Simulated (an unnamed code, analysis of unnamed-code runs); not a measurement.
# monolayer BiBr3 with Se_Br, part 3 of 3

We look for the structure, spin, formation energy and gap states of neutral Se_Br in monolayer BiBr3. Model: a cell of 32 host atoms with 1 Br taken out and 1 Se put in.

unnamed code; plane-wave PAW DFT, PBEsol; supercells relaxed in a periodic cell with vacuum, the primitive cell and the final single points with the Coulomb interaction cut along the normal.

So far. Step 4 (Band edges against the vacuum level): The band edges were searched for over the zone, on the density of this mesh. The valence top lies 7.18 eV and the conduction bottom 4.21 eV below the vacuum level: a gap of 2.97 eV. Step 5 (Relaxing the neutral defect): With the common shift of the atoms taken out, the largest displacement is 0.66 Å, and the sheet with its defect is 0.43 Å thicker than the perfect one.

**6. Energies and states on the vacuum scale**

Level of this step: plane-wave PAW DFT, PBEsol, Coulomb cut-off along the normal; single point of a defect in a monolayer on the structure relaxed with PBEsol (unnamed code).

Single points with the cut-off give energies without the images along the normal, and levels against the vacuum; the images in the plane remain.

The cell differs from the one that the last finished run ended in (c 17.000 → 34.000 Å).

Contents of q0_M1.point.pbesol/input.yaml:

```yaml
crystal:
  lattice:
    - [14.42865602, -0.01289551, 0.0]
    - [-7.20163727, 12.50290772, 0.0]
    - [0.0, 0.0, 34.0]
  atoms:
    - { symbol: Bi, position: [0.34457584, 0.00677428, 0.50227485] }
    - { symbol: Bi, position: [-0.00082601, 0.3404966, 0.49574227] }
[... 2 atom lines left out ...]
    - { symbol: Br, position: [0.35859145, 0.19338468, 0.54502398] }
[... 3 atom lines left out ...]
    - { symbol: Bi, position: [0.33450257, 0.48948703, 0.49870812] }
[... 3 atom lines left out ...]
    - { symbol: Br, position: [0.35597805, 0.65131057, 0.55373195] }
[... 1 atom line left out ...]
    - { symbol: Br, position: [0.50459465, 0.66779762, 0.45665769] }
[... 2 atom lines left out ...]
    - { symbol: Bi, position: [0.51460802, 0.34407556, 0.49118036] }
[... 8 atom lines left out ...]
    - { symbol: Se, position: [0.45964118, 0.44242411, 0.55006576] }
[... 4 atom lines left out ...]
    - { symbol: Br, position: [0.65768289, 0.98220227, 0.45309369] }
  periodic: [true, true, false]
basis:
  ecutwfc: 420
  xc_grid: 2
hamiltonian:
  xc: pbesol
kpoints:
  mp_grid: { grid: [1, 1, 1] }
magnetization:
  spin_polarized: true
  initial_magnetization: 1
  spin_locking: { lock_magnetization: hard }
scf:
  occupations: { method: fixed }
  max_iter: 80
output:
  forces: true
  eigenvalues: true
  eigenstates: { localisation: true }
  populations: true
  band_densities: [{ bands: [v1, v1] }, { bands: [c1, c1] }]
  write_density: true
  write_potential: true
  volumetric_format: npy
checkpoint:
  write: "../q0_M1.point.pbesol.run"
  compress: false
  write_wavefunctions: false
  write_every: 100000
```

On the command line:

```bash
$ dft run input.yaml --threads 4 --pin off --max-ram 10362MiB --backend cpu --events-out ev --progress --plain --runs-dir out
```

Numbers of over 12 decimals in the logs are rounded to 6 here.

Output:

```text
[...]
Crystal: 32 atoms, lattice volume = 6130.448 Å³
Basis set: ecut = 420 eV, 119745 PW (Γ), exchange–correlation on 200×200×480 points (8 copies of the dense FFT grid, shifted against one another)
Bands: 181, of which v1, the nominal top of the filled ones, is band 149 counted from 1 (148 counted from 0)
Symmetry: 1 space group operations
[...]
k-points: 1
[...]
Starting moments: Σ|m| = 1 μB on 32 of 32 sites
[...]
SCF iter   1: F=—  HF=-166325.539249 eV  |F-HF|=—  |Δ(HF+E_count)|=         —  Δρ=5.54e-3 (↑5.43e-3 ↓5.54e-3)  dr2=1.88e1  dr2_m=1.21e-1  M=1.000 μB ∫|m|=1.061 μB  β_m=0.30  ethr=3.10e-3  ⟨swp⟩=6.0  Hψ=1480  notcnv=0  defer=50
[...]
SCF iter  15: F=-166320.220415 eV  HF=-166320.220415 eV  |F-HF|=1.31e-9  |Δ(HF+E_count)|=   2.12e-9  Δρ=1.11e-7 (↑7.54e-8 ↓1.11e-7)  dr2=2.77e-9  dr2_m=3.30e-10  M=1.000 μB ∫|m|=1.143 μB  ethr=3.28e-12  ⟨swp⟩=9.0  Hψ=2174  notcnv=0
SCF 1 converged in 15 iterations: F = -166320.220415 eV  dr2 = 2.77e-9
[...]
SCF converged after 15 iterations
[...]
Magnetization: 1.0000 μB (149.0000 up, 148.0000 down)
Absolute magnetization: 1.1135 μB (∫|ρ↑−ρ↓|, with the PAW one-centre terms)
[...]
Per-site moments (μB) at R_I (Å): [(0.015181, 1.151167), (0.000466006, 1.154258), (0.000178021, 1.181511), [... 29 left out ...]
Free energy (F): -166320.220415 eV
[...]
Internal energy: -166320.220415 eV  (E = F + TS)
E sigma→0 (E₀):  -166320.220415 eV
Fermi energy:    -6.880062 (↑ -6.912689, ↓ -6.880062) eV
[...]
--- Forces (eV/Å), atoms counted from 1 ---
  atom   1  Bi    -0.00227248    -0.00130124     0.00003353
  atom   2  Bi     0.00229472    -0.00000844    -0.00332998
  [... 1 atom left out ...]
  atom   4  Br     0.00035982    -0.00041986    -0.00025976
  atom   5  Br     0.00074733     0.00153822    -0.00008994
  atom   6  Br     0.00290159     0.00166153     0.00338934
  [... 2 atoms left out ...]
  atom   9  Bi     0.00638640     0.00122280     0.00228579
  [... 3 atoms left out ...]
  atom  13  Br    -0.00134599    -0.00046435    -0.00052347
  [... 1 atom left out ...]
  atom  15  Br    -0.00078819     0.00042535     0.00169134
  [... 2 atoms left out ...]
  atom  18  Bi     0.00310162    -0.00015285    -0.00505334
  [... 1 atom left out ...]
  atom  20  Br     0.00052586    -0.00131850     0.00064616
  [... 3 atoms left out ...]
  atom  24  Br    -0.00069057    -0.00158461     0.00085627
  [... 2 atoms left out ...]
  atom  27  Se    -0.00511001    -0.00012598    -0.00231519
  [... 5 atoms left out ...]
  max |Σ_I F_I| component: 1.14e-6 eV/Å
--- Band table (eV) ---
[...]
° read free of the cell's end (the report's vacuum.weakly_bound_levels)
--- Löwdin populations: 32 sites ---
  site symbol       q [e]    m [muB]
     0     Bi     14.1206     0.0232
     1     Bi     14.1193     0.0004
  [... 1 atom left out ...]
     3     Br      7.2381     0.0186
     4     Br      7.2126     0.1461
     5     Br      7.2490     0.0038
  [... 2 atoms left out ...]
     8     Bi     14.1598    -0.0142
  [... 3 atoms left out ...]
    12     Br      7.2562     0.0080
  [... 1 atom left out ...]
    14     Br      7.2541     0.0040
  [... 2 atoms left out ...]
    17     Bi     14.1527    -0.0207
  [... 1 atom left out ...]
    19     Br      7.2482     0.0002
  [... 3 atoms left out ...]
    23     Br      7.2475    -0.0004
  [... 2 atoms left out ...]
    26     Se     16.1258     0.7688
  [... 5 atoms left out ...]
  spilling = 0.003841 (of n_electrons = 297.000000)
--- Band densities, each state counted as filled ---
  window                                       electrons  max residual (eV)  cut levels
  bands: [v1, v1]                    1.000000 + 1.000000             3.1e-4           0
  bands: [c1, c1]                    1.000000 + 1.000000             1.9e-4           0
```

It took 2.5 min on 4 threads of Arm Neoverse V2, shared host; peak memory 7.1 GiB; 9.9 min of CPU time.

With the cut-off the largest force on the relaxed structure is 0.007 eV/Å, so the structure stays at rest.

From eigenstates.tsv, first k-point; energies on the run's zero. The participation number counts the atoms that a state is spread over, of 32; bands count from 0.

```
spin  band  energy (eV)  occupation  participation  largest share on  share
down   142       -7.270        1.00           18.2              Br21   0.09
down   143       -7.232        1.00           14.8              Br30   0.12
down   144       -7.198        1.00           20.5               Br8   0.09
down   145       -7.176        1.00           19.7              Br20   0.08
down   146       -6.991        1.00            7.1              Se27   0.28
down   147       -6.880        1.00            6.6              Se27   0.34
down   148       -6.212        0.00            2.2              Se27   0.65
down   149       -4.161        0.00           24.0              Bi26   0.09
down   150       -3.792        0.00           20.4              Bi25   0.09
down   151       -3.749        0.00           21.3               Bi9   0.09
down   152       -3.689        0.00           19.3              Bi17   0.11
  up   143       -7.246        1.00           17.4              Br30   0.10
  up   144       -7.211        1.00           20.0              Br30   0.09
  up   145       -7.179        1.00           19.7              Br20   0.08
  up   146       -7.072        1.00           11.2              Se27   0.20
  up   147       -7.039        1.00            6.9              Se27   0.35
  up   148       -6.913        1.00            6.9              Se27   0.32
  up   149       -4.174        0.00           23.9              Bi26   0.09
  up   150       -3.803        0.00           20.2              Bi26   0.09
  up   151       -3.758        0.00           21.4               Bi9   0.09
  up   152       -3.694        0.00           19.5              Bi17   0.11
  up   153       -3.551        0.00           21.0               Bi1   0.10
```

Under PBEsol at the zone centre alone, the highest filled state is spin down, spread over 7 of 32 atoms, and the lowest empty one, 0.67 eV above it, is spin down, spread over 2 of 32 atoms.

Valence electrons by atom (Löwdin), nearest atoms first, with the excess over far atoms of the same element, which can also hold differences between inequivalent host sites (the log counts sites from 0):

| atom | distance from the centre (Å) | electrons | excess |
| --- | --- | --- | --- |
| Se27 | 0.67 | 16.126 | - |
| Bi9 | 2.84 | 14.160 | 0.041 |
| Bi18 | 3.05 | 14.153 | 0.034 |
| Br13 | 3.70 | 7.256 | 0.009 |
| Br5 | 3.77 | 7.213 | -0.034 |
| Br15 | 3.97 | 7.254 | 0.007 |
| Br20 | 3.99 | 7.248 | 0.001 |
| Br6 | 4.14 | 7.249 | 0.002 |

The largest moments in the atoms' spheres: Se27 0.51, Br5 0.13, Br14 0.03, Br4 0.02, Bi1 0.02, Bi18 -0.01 μB.

Spin density in the cb plane at fractional x = 0.495, through the centre, with atoms of Br and Bi and Se within 0.45 Å of it.

Ten even steps from '0' (0.00 e/Å³) to '9' (0.20 e/Å³), each cell a mean:
```
00000000000000000000000000000000000000000000
00000000000000000000000000000000000000000000
00000000000000000000000000000000000000000000
00000000000000000000000000000000000000000000
00000000000000000000000000000000000000000000
00000000000000000000000000000000000000000000
00000000000000000000000000000000000000000000
00000000000000000000000000000000000000000000
00000000000000000000000000000000000000000000
00000000000000000000000000000000000000000000
00000000000000000000122110000000000000000000
00000000000000000001489620000000000000000000
00000000000000000001477510000000000000000000
00000000000000000000011000000000000000000000
00000000000000000000001000000000000000000000
00000000000000000000000000000000000000000000
00000000000000000000000000000000000000000000
00000000000000000000000000000000000000000000
00000000000000000000000000000000000000000000
00000000000000000000000000000000000000000000
00000000000000000000000000000000000000000000
00000000000000000000000000000000000000000000
00000000000000000000000000000000000000000000
00000000000000000000000000000000000000000000
```
Columns run along c (16.0 Å, from fractional 0.31 to 0.78 of the cell), rows up along b (14.4 Å). Atoms in or near the plane, at fractional coordinates: Br at (0.45, 0.15), Br at (0.46, 0.67), Bi at (0.49, 0.34), Br at (0.55, 0.99), Bi at (0.51, 0.83), Se at (0.55, 0.44).

Electrostatic potential energy in the cb plane at fractional x = 0.495, through the centre, with atoms of Br and Bi and Se within 0.45 Å of it. With pseudopotentials it is smooth inside the atoms' cores, unlike the true potential.

Ten even steps from '0' (-56 eV) to '9' (0 eV), each cell a mean:
```
99999999999999999999600017999999999999999999
99999999999999999888864579999999999999999999
99999999999999987545789999999999999999999999
99999999999999862000379999999999999999999999
99999999999999861000378999999999999999999999
99999999999999986434789999999999999999999999
99999999999975578888999999999999999999999999
99999999999600027999999999999999999999999999
99999999999610028999999999999999999999999999
99999999999976689999999999999999999999999999
99999999999999999999999999999999999999999999
99999999999999999999866689999999999999999999
99999999999999999998656568999999999999999999
99999999999999988888755568999999999999999999
99999999999998753357887899999999999999999999
99999999999998500004899999999999999999999999
99999999999998610015899999999999999999999999
99999999999999876678999999999999999999999999
99999999999877889999999999999999999999999999
99999999998300169999999999999999999999999999
99999999997100059999999999999999999999999999
99999999999743589999999999999999999999999999
99999999999999999999986789999999999999999999
99999999999999999999610027999999999999999999
```
Columns run along c (16.0 Å, from fractional 0.31 to 0.78 of the cell; values clipped at the 3rd and 97th percentile), rows up along b (14.4 Å). Atoms in or near the plane, at fractional coordinates: Br at (0.45, 0.15), Br at (0.46, 0.67), Bi at (0.49, 0.34), Br at (0.55, 0.99), Bi at (0.51, 0.83), Se at (0.55, 0.44).

Valence density in the cb plane at fractional x = 0.495, through the centre, with atoms of Br and Bi and Se within 0.45 Å of it. It is the smooth field of the valence electrons, not physical close to the nuclei.

Ten steps, logarithmic in the rise over the least value, from '0' (0.0 e/Å³) to '9' (6.3 e/Å³), each cell a mean:
```
00000000000000000123564565210000000000000000
00000000000000111223455543100000000000000000
00000000000001124565433221000000000000000000
00000000000001247999632100000000000000000000
00000000000001247999741100000000000000000000
00000000000122335676421100000000000000000000
00000000002355554322111100000000000000000000
00000000013565564311001000000000000000000000
00000000013565564210000000000000000000000000
00000000001345543110000000000000000000000000
00000000000112211111122210000000000000000000
00000000000000000112345532100000000000000000
00000000000000001123589853100000000000000000
00000000000111122334578753100000000000000000
00000000000112357764444331000000000000000000
00000000000013589985321110000000000000000000
00000000000012579975311100000000000000000000
00000000000122345543211100000000000000000000
00000000012344432211111000000000000000000000
00000000124655653110000000000000000000000000
00000000124654653210000000000000000000000000
00000000013555542111111110000000000000000000
00000000001223221112345542100000000000000000
00000000000000000113565564210000000000000000
```
Columns run along c (16.0 Å, from fractional 0.31 to 0.78 of the cell), rows up along b (14.4 Å). Atoms in or near the plane, at fractional coordinates: Br at (0.45, 0.15), Br at (0.46, 0.67), Bi at (0.49, 0.34), Br at (0.55, 0.99), Bi at (0.51, 0.83), Se at (0.55, 0.44).

Formation energy from total energies, with Br (solid Br2 (Cmce)) and Se (trigonal (grey) selenium) as references:

| total moment (μB) | formation energy (eV) |
| --- | --- |
| 1 | 1.96 |

At the limits that the elements set: 1.00 eV (Bi-rich) and 1.96 eV (Br-rich); other compounds of these elements are not counted.

Levels in the gap that spread over about a quarter of the atoms at most (wider ones, and those within about 0.1 eV of an edge, are left out):

| spin | occupation | above the perfect sheet's valence top (eV) | atoms it spreads over |
| --- | --- | --- | --- |
| down | 1.00 | 0.19 | 7.1 |
| down | 1.00 | 0.30 | 6.6 |
| down | 0.00 | 0.97 | 2.2 |
| up | 1.00 | 0.14 | 6.9 |
| up | 1.00 | 0.27 | 6.9 |

**7. What came out**

```yaml
valence_top_of_the_perfect_sheet_below_vacuum: 7.18 eV
gap_of_the_perfect_sheet_pbesol: 2.97 eV
largest_displacement_common_shift_taken_out: 0.66 Å
atoms_nearest_to_the_centre: Se 0.67, Bi 2.84, Bi 3.05, Br 3.70, Br 3.77, Br 3.97, Br 3.99 Å
formation_energy_elements_as_references_pbesol: 1.96 eV
moment_of_the_lowest_state_among_those_obtained: 1 μB
levels_over_0p1_ev_inside_the_gap_on_about_a_quarter_of_the_atoms_or_fewer: 5
further_levels_over_0p1_ev_inside_the_gap_spread_wider: 1
```

In words: Under PBEsol the neutral defect costs 1.96 eV against the perfect sheet and the elements' reference phases, with the moment held at 1 μB, the only one obtained. 5 localised Kohn–Sham levels lie inside the gap, counting those on about a quarter of the atoms or fewer and clear of the band edges; the highest filled one is 0.30 eV above the valence top; the lowest empty one is 2.01 eV below the conduction bottom. 1 more level lies inside the gap, spread over more atoms. Not obtained: single point, charge 0, PBE0 at 1 μB (time limit). Keep in mind: the images lie 14.4 Å apart in the plane; semilocal functionals make the gap too small and spread bound carriers; Kohn–Sham levels are not transition levels, and excitons, strong in sheets, are left out; spin–orbit coupling, which matters for the heavy atoms here, is left out; a free-standing sheet, no substrate.

[Logs are printed without paths, hosts, clocks, repeated set-up lines and the standing remarks that a program may print on its own settings, such as how far it seeks lower states.]

[Hosts, paths, dates, database ids (printed as entryN), source tags and the programs' standing remarks are cut or masked in the printed files.]

[Maps of the electrostatic potential energy from the unnamed code leave out the sawtooth potential of an applied field or a dipole correction, so their vacuum need not be flat.]
